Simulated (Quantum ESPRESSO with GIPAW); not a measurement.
# 17O shielding of Al2O3 under strain

GIPAW runs (PBEsol, plane-wave PAW from pslibrary 1.0.0 recipes, cutoffs 55 and 330 Ry, one 7×7×2 mesh for all shielding runs; Quantum ESPRESSO with GIPAW, a patched development version; no spin-orbit coupling, no macroscopic shape term) on Al2O3, space group P-6m2 before straining. The cell below is strained along the z axis of the cell given, with the other two held, and the atoms are relaxed in pw.x at each strain, zero included.

```
CELL_PARAMETERS angstrom
2.88432 0.00000 0.00000
-1.44216 2.49790 0.00000
0.00000 0.00000 9.33675
ATOMIC_POSITIONS crystal
Al 0.00000 0.00000 0.85148
Al 0.00000 0.00000 0.14852
O 0.33333 0.66667 0.77968
O 0.66667 0.33333 0.00000
O 0.33333 0.66667 0.22032
```

The cell is a computed entry of the Materials Project; it need not be the form that is stable at ambient conditions.

The bonds are those of O(2) (atom 4; bound to Al6). One row is withheld.

| strain (%) | mean bond (Å) | σ_iso Al (ppm) | σ_iso O(1) (ppm) | σ_iso O(2) (ppm) | span O(2) (ppm) |
| --- | --- | --- | --- | --- | --- |
| -2 | 2.1672 | 515.54 | 184.69 | 77.39 | 28.8 |
| -1.5 | 2.1672 | 515.57 | 184.73 | 77.44 | 28.8 |
| -1 | 2.1672 | ? | ? | ? | ? |
| 0 | 2.1670 | 515.68 | 184.84 | 77.57 | 29.0 |
| +0.5 | 2.1671 | 515.71 | 184.90 | 77.59 | 29.0 |
| +1 | 2.1672 | 515.75 | 184.94 | 77.63 | 29.1 |
| +2 | 2.1672 | 515.81 | 185.01 | 77.70 | 29.2 |

**Task.** Fit σ_iso of O(2) against strain, judge whether a straight line is enough, and predict the withheld row at -1 %.

1. With n = 6: Σx = 0.000, Σy = 465.32, Σx² = 11.5000, Σxy = 0.885.

2. Slope b = (nΣxy − ΣxΣy)/(nΣx² − (Σx)²) = 0.08 ppm per %, intercept a = (Σy − bΣx)/n = 77.55 ppm.

3. Residuals (run less line), in the order of the table: -0.01, +0.00, +0.02, -0.00, -0.00, -0.01 ppm. They show no clear bend at this precision, so the line is kept.

4. At -1 % (inside the fitted range) the line gives 77.48 ppm.

5. The run gives:

| strain (%) | mean bond (Å) | σ_iso Al (ppm) | σ_iso O(1) (ppm) | σ_iso O(2) (ppm) | span O(2) (ppm) |
| --- | --- | --- | --- | --- | --- |
| -1 | 2.1672 | 515.61 | 184.78 | 77.47 | 28.9 |

Prediction less run: the line misses by +0.01 ppm. Stretching by 1 % shields O(2) by about 0.077 ppm. The shift moves the opposite way, scaled by the slope of a reference line. Over the table σ of Al goes from 515.54 to 515.81 ppm. Over the table σ of O(1) goes from 184.69 to 185.01 ppm. Zero strain is the database's lattice with relaxed atoms, not this functional's rest cell, and neither cutoff nor mesh was tested for the slopes. The omitted shape term, common to all sites, changes with strain too. This build of gipaw.x prints that it is not audited and that its numbers are no references by themselves. The relaxations ran on cheaper settings and stop at small residual forces, which adds noise that small residuals can't be told from. 17O is quadrupolar, so a real line also moves with the field gradient, which is not computed here. pw.x warned of eigenvalues not converged in some cycles of these runs, which then met the threshold.

Measured cost of this study's runs, whether or not they are used above (PBEsol, Al2O3, 5 atoms), all on 4 MPI ranks of Arm Neoverse V1, shared host:

| program | run | k-mesh | cutoff | runs | wall time |
| --- | --- | --- | --- | --- | --- |
| Quantum ESPRESSO's pw.x | SCF | 7×7×2 | 55 Ry | 8 | 24 to 44 s each |
| Quantum ESPRESSO's pw.x | relaxation of atoms | 6×6×2 | 50 Ry | 1 | 72 s |
| Quantum ESPRESSO's gipaw.x | NMR shieldings | 7×7×2 | 55 Ry | 7 | 74 to 81 s each |
| Quantum ESPRESSO's pw.x | relaxation of atoms | 7×7×2 | 50 Ry | 6 | 61 to 98 s each |

Each time is that of one step. Some steps read the files of earlier runs, which need not all be listed here.

[Banner, clock, file and message-heading lines were taken out of the pw.x and gipaw.x logs.]

[Logs are printed without paths, hosts, clocks, repeated set-up lines and the standing remarks that a program may print on its own settings, such as how far it seeks lower states.]

[Hosts, paths, dates, database ids (printed as entryN), source tags and the programs' standing remarks are cut or masked in the printed files.]

[This study's Quantum ESPRESSO runs used a patched development version (8.0dev).]
